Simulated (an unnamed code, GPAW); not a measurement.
# GaO (model structure): what the settings do to the optical spectrum, part 2 of 3

Aim: to see which settings the spectrum of GaO (model structure) depends on. The cell was made here by substitution or stacking, whether or not such a phase is known. It was built so: All S replaced by O in the R-3m structure of GaS. The cell is first relaxed with the unnamed code.

GPAW 26.7.0; DFT, LDA, plane-wave PAW (GPAW data sets), scalar-relativistic, RPA, optical limit.

So far, electronic dielectric constant ε∞, mean over x, y and z (by symmetry where fewer were run): step 5 (dielectric function, RPA) 5.76.

**7. Broadening, 0.3 eV**

Only the lines' width or shape changes, not the transitions.

This step: DFT, LDA, plane-wave PAW (GPAW data sets), scalar-relativistic, RPA, optical limit (GPAW 26.7.0).

df.py reads:

```python
from gpaw.response.df import DielectricFunction

df = DielectricFunction('full.gpw', frequencies={'type': 'nonlinear', 'domega0': 0.03, 'omega2': 8},
                        ecut=50,
                        eta=0.3,
                        nbands=35,
                        txt='df.txt')
for direction in ['x']:
    df.get_dielectric_function(xc='RPA', direction=direction, filename=f'df_{direction}.csv')
```

Command:

```sh
OMP_NUM_THREADS=1 python df.py
```

Numbers of over 12 decimals in the logs are rounded to 6 here.

Log:

```text
Using integrator: PointIntegrator
NonLinearFrequencyDescriptor(from 0.000 to 50.231 eV, 466 points)
Nonperiodic BCs:  [False False False]
Using integrator: PointIntegrator
NonLinearFrequencyDescriptor(from 0.000 to 50.231 eV, 466 points)
Nonperiodic BCs:  [False False False]

Calculating chi0 body with:
    Ground state adapter containing:
    Number of spins: 1
    Number of kpoints: 1000
    Number of irreducible kpoints: 282
    Number of completely occupied states: 9
    Number of partially occupied states: 9

    Linear response parametrization:
    q_c: [0.0, 0.0, 0.0]
[...]
Calculating chi0 optical extensions with:
    Ground state adapter containing:
    Number of spins: 1
    Number of kpoints: 1000
    Number of irreducible kpoints: 282
    Number of completely occupied states: 9
    Number of partially occupied states: 9

    Linear response parametrization:
    Number of frequency points: 466
    Planewave cutoff: 50.0
    Number of bands: 35
    Number of planewaves: 37
    Broadening (eta): 0.3
Integrating chi0 head and wings.

Symmetries of q_c:
    Direct symmetries (Uq -> q): 4
    Indirect symmetries (TUq -> q): 0
In total 4 allowed symmetries.

282 groups of equivalent kpoints. 71.8% reduction.

Integral kind: spectral function wings
```

This step gave:

```
electronic dielectric constant ε∞ along x : 5.346
```

The runs together. Table of Im ε by photon energy; read off at these points:

```
photon energy (eV)  base run  broadening, 0.3 eV
              0.00         0                   0
              0.50    0.0342              0.0508
              1.00    0.0811               0.119
              1.50     0.216               0.257
              2.00     0.377               0.442
              2.50     0.532               0.709
              3.00      1.52                1.74
              3.50      3.92                3.70
              4.00      5.19                4.77
              4.11      5.35                4.86
              4.50      4.70                4.45
              5.00      4.05                3.88
              5.50      3.54                3.61
              6.00      4.18                4.02
              6.50      4.02                4.00
              7.00      4.37                4.19
              7.50      4.08                4.02
              8.00      3.66                3.74
              8.50      3.92                3.88
              9.00      4.25                4.06
              9.50      3.58                3.67
             10.00      4.52                4.28
             10.17      4.73                4.44
             10.50      4.65                4.31
             11.00      3.14                3.15
             11.50      2.51                2.54
             12.00      2.14                2.20
             12.50      1.98                2.04
             13.00      2.02                2.04
             13.50      2.07                2.06
             14.00      2.14                2.09
             14.50      1.98                1.96
             15.00      1.84                1.81
             15.50      1.58                1.56
             16.00      1.21                1.23
             16.50     0.924               0.994
             17.00      1.03                1.04
             17.50      1.13                1.09
             18.00     0.952               0.948
             18.50     0.743               0.768
             19.00     0.648               0.667
             19.50     0.613               0.630
```

ε∞ along x stays at 5.35.

**8. Local-field cutoff, 100 eV**

The size of the dielectric matrix is changed.

df.py reads:

```python
from gpaw.response.df import DielectricFunction

df = DielectricFunction('full.gpw', frequencies={'type': 'nonlinear', 'domega0': 0.03, 'omega2': 8},
                        ecut=100,
                        eta=0.2,
                        nbands=35,
                        txt='df.txt')
for direction in ['z']:
    df.get_dielectric_function(xc='RPA', direction=direction, filename=f'df_{direction}.csv')
```

Command:

```sh
OMP_NUM_THREADS=1 python df.py
```

Log:

```text
Using integrator: PointIntegrator
NonLinearFrequencyDescriptor(from 0.000 to 50.231 eV, 466 points)
Nonperiodic BCs:  [False False False]
Using integrator: PointIntegrator
NonLinearFrequencyDescriptor(from 0.000 to 50.231 eV, 466 points)
Nonperiodic BCs:  [False False False]

Calculating chi0 body with:
    Ground state adapter containing:
    Number of spins: 1
    Number of kpoints: 1000
    Number of irreducible kpoints: 282
    Number of completely occupied states: 9
    Number of partially occupied states: 9

    Linear response parametrization:
    q_c: [0.0, 0.0, 0.0]
[...]
Calculating chi0 optical extensions with:
    Ground state adapter containing:
    Number of spins: 1
    Number of kpoints: 1000
    Number of irreducible kpoints: 282
    Number of completely occupied states: 9
    Number of partially occupied states: 9

    Linear response parametrization:
    Number of frequency points: 466
    Planewave cutoff: 100.0
    Number of bands: 35
    Number of planewaves: 117
    Broadening (eta): 0.2
Integrating chi0 head and wings.

Symmetries of q_c:
    Direct symmetries (Uq -> q): 4
    Indirect symmetries (TUq -> q): 0
In total 4 allowed symmetries.

282 groups of equivalent kpoints. 71.8% reduction.

Integral kind: spectral function wings
```

Numbers from this step:

- electronic dielectric constant ε∞ along z: 6.466

The Im ε has structure finer than the step of the table below, so its rows give means over 0.5 eV, whole bins alone (the curve runs from 0 to 19.9 eV). Peaks (eV: height): base run 0.72: 2.23, 1.56: 3.65, 2.70: 2.13, 4.20: 2.32, 5.66: 4.03, 7.44: 4.86, 11.94: 5.21; local-field cutoff, 100 eV 0.72: 2.20, 1.56: 3.56, 2.70: 2.05, 4.20: 2.22, 5.66: 3.98, 7.44: 4.92, 11.94: 5.11.

The runs together. Im ε against photon energy; means over each step:

```
photon energy (eV)  base run  local-field cutoff, 100 eV
               0.5      1.21                        1.19
               1.0      1.44                        1.41
               1.5      2.90                        2.82
               2.0      1.59                        1.54
               2.5      1.85                        1.78
               3.0      1.93                        1.86
               3.5      1.32                        1.26
               4.0      2.12                        2.02
               4.5      1.88                        1.82
               5.0      2.04                        1.96
               5.5      3.51                        3.42
               6.0      3.45                        3.44
               6.5      3.22                        3.21
               7.0      3.55                        3.54
               7.5      4.44                        4.55
               8.0      2.57                        2.70
               8.5      1.99                        2.00
               9.0      2.01                        1.96
               9.5      2.20                        2.13
              10.0      2.98                        2.89
              10.5      3.80                        3.71
              11.0      4.05                        3.93
              11.5      4.37                        4.19
              12.0      5.00                        4.94
              12.5      3.24                        3.34
              13.0      2.40                        2.45
              13.5      1.91                        1.94
              14.0      1.33                        1.35
              14.5      1.51                        1.52
              15.0      1.36                        1.40
              15.5     0.882                       0.917
              16.0     0.703                       0.724
              16.5     0.731                       0.741
              17.0     0.761                       0.770
              17.5     0.672                       0.684
              18.0     0.546                       0.554
              18.5     0.497                       0.501
              19.0     0.541                       0.542
              19.5     0.624                       0.629
```

ε∞ along z goes from 6.56 to 6.47.

**9. Scissors of 2 eV**

A scissors shift moves all empty bands up rigidly, as a cheap stand-in for the quasiparticle correction.

df.py reads:

```python
from gpaw.response.df import DielectricFunction

df = DielectricFunction('full.gpw', frequencies={'type': 'nonlinear', 'domega0': 0.03, 'omega2': 8},
                        ecut=50,
                        eta=0.2,
                        nbands=35,
                        eshift=2,
                        txt='df.txt')
for direction in ['x']:
    df.get_dielectric_function(xc='RPA', direction=direction, filename=f'df_{direction}.csv')
```

Command:

```sh
OMP_NUM_THREADS=1 python df.py
```

Log:

```text
Using integrator: PointIntegrator
NonLinearFrequencyDescriptor(from 0.000 to 50.231 eV, 466 points)
Nonperiodic BCs:  [False False False]
Using integrator: PointIntegrator
NonLinearFrequencyDescriptor(from 0.000 to 50.231 eV, 466 points)
Nonperiodic BCs:  [False False False]

Calculating chi0 body with:
    Ground state adapter containing:
    Number of spins: 1
    Number of kpoints: 1000
    Number of irreducible kpoints: 282
    Number of completely occupied states: 9
    Number of partially occupied states: 9

    Linear response parametrization:
    q_c: [0.0, 0.0, 0.0]
[...]
Calculating chi0 optical extensions with:
    Ground state adapter containing:
    Number of spins: 1
    Number of kpoints: 1000
    Number of irreducible kpoints: 282
    Number of completely occupied states: 9
    Number of partially occupied states: 9

    Linear response parametrization:
    Number of frequency points: 466
    Planewave cutoff: 50.0
    Number of bands: 35
    Number of planewaves: 37
    Broadening (eta): 0.2
Integrating chi0 head and wings.

Symmetries of q_c:
    Direct symmetries (Uq -> q): 4
    Indirect symmetries (TUq -> q): 0
In total 4 allowed symmetries.

282 groups of equivalent kpoints. 71.8% reduction.

Integral kind: spectral function wings
```

This step gave:

| Item | Value |
| --- | --- |
| electronic dielectric constant ε∞ along x | 4.315 |

The sum runs over mesh points 0.24 Å⁻¹ apart with no interpolation, so peaks are partly noise of the mesh and static values carry its error.

The Im ε has structure finer than the step of the table below, so its rows give means over 1 eV, whole bins alone (the curve runs from 0 to 19.9 eV). Peaks (eV: height): base run 4.1: 5.35, 7.0: 4.38, 9.0: 4.28, 10.2: 4.73; scissors of 2 eV 6.1: 5.41, 9.0: 4.39, 11.0: 4.31, 12.2: 4.75.

The runs together. Im ε against photon energy; means over each step:

```
photon energy (eV)  base run  scissors of 2 eV
                 1    0.0944            0.0221
                 2     0.365            0.0524
                 3      1.91             0.127
                 4      4.81             0.389
                 5      3.90              1.94
                 6      3.97              4.88
                 7      4.19              3.96
                 8      3.87              4.01
                 9      3.97              4.22
                10      4.28              3.90
                11      3.27              4.00
                12      2.21              4.31
                13      2.03              3.30
                14      2.10              2.22
                15      1.83              2.04
                16      1.21              2.11
                17      1.03              1.84
                18     0.948              1.22
                19     0.654              1.04
```

ε∞ along x goes from 5.35 to 4.31.

**10. Coarser mesh, 6×6×6**

The spectrum is a sum over the zone, so the mesh is the first thing to converge.

This step: DFT, LDA, plane-wave PAW (GPAW data sets), scalar-relativistic, bands at fixed density (GPAW 26.7.0).

nscf.py reads:

```python
from ase.dft.bandgap import bandgap
from gpaw import GPAW, FermiDirac

calc = GPAW('gs.gpw').fixed_density(kpts={'size': (6, 6, 6), 'gamma': True}, nbands=41, convergence={'bands': 35},
                                    occupations=FermiDirac(0.001), txt='nscf.txt')
print('gap (eV)', bandgap(calc, output=None)[0])
print('direct gap (eV)', bandgap(calc, direct=True, output=None)[0])
print('top band over the Fermi level (eV)', min(calc.get_eigenvalues(kpt=k)[34] for k in range(len(calc.get_ibz_k_points()))) - calc.get_fermi_level())
calc.write('full.gpw', mode='all')
```

Command:

```sh
OMP_NUM_THREADS=1 python nscf.py
```

Log:

```text
Diagonalizing LCAO Hamiltonian
Converting LCAO to pw mode
convergence criteria:
- Maximum integral of absolute [eigenst]ate change: 4e-08 eV^2 / valence electron
maximum number of iterations: 150

SCF iterations
|iter     |      energy | eigst |  dens |
|iter:   1||             | +3.24 |       |
|iter:   2||             | +1.68 |       |
|iter:   3||             | +0.55 |       |
[...]
|iter:   9||             | -6.11 |       |
|iter:  10||             | -7.07 |       |
|iter:  11||             | -7.66c|       |
SCF steps: 11
  __  _  _
 | _ |_)|_||  |
 |__||  | ||/\| - 26.7.0

Versions:
  Python: 3.12.14
  ASE:    3.29.0
  Numpy:  2.5.5
  Scipy:  1.18.1
  Libxc:  7.0.0

Input parameters:
  mode=PW(ecut=400.0),
  convergence={'bands': 35},
  gpts=array([30, 30, 30]),
  kpts=MonkhorstPack(size=(6, 6, 6), gamma=True),
  maxiter=150,
  nbands=41,
  occupations=Occupations(name='fermi-dirac', width=0.001, fixmagmom=False),
  parallel={},
  xc=XC(name='LDA')

--- standard output ---
gap (eV) 0.705185
direct gap (eV) 0.705185
top band over the Fermi level (eV) 27.558533
```

Against step 4 (now k-mesh 6×6×6), the gap on the k-mesh stays at 0.71 eV.

(Part 2 of 3 ends here.)

[Machine, clock and banner lines and Python warnings are left out of the logs.]

[Logs are printed without paths, hosts, clocks, repeated set-up lines and the standing remarks that a program may print on its own settings, such as how far it seeks lower states.]

[Hosts, paths, dates, database ids (printed as entryN), source tags and the programs' standing remarks are cut or masked in the printed files.]
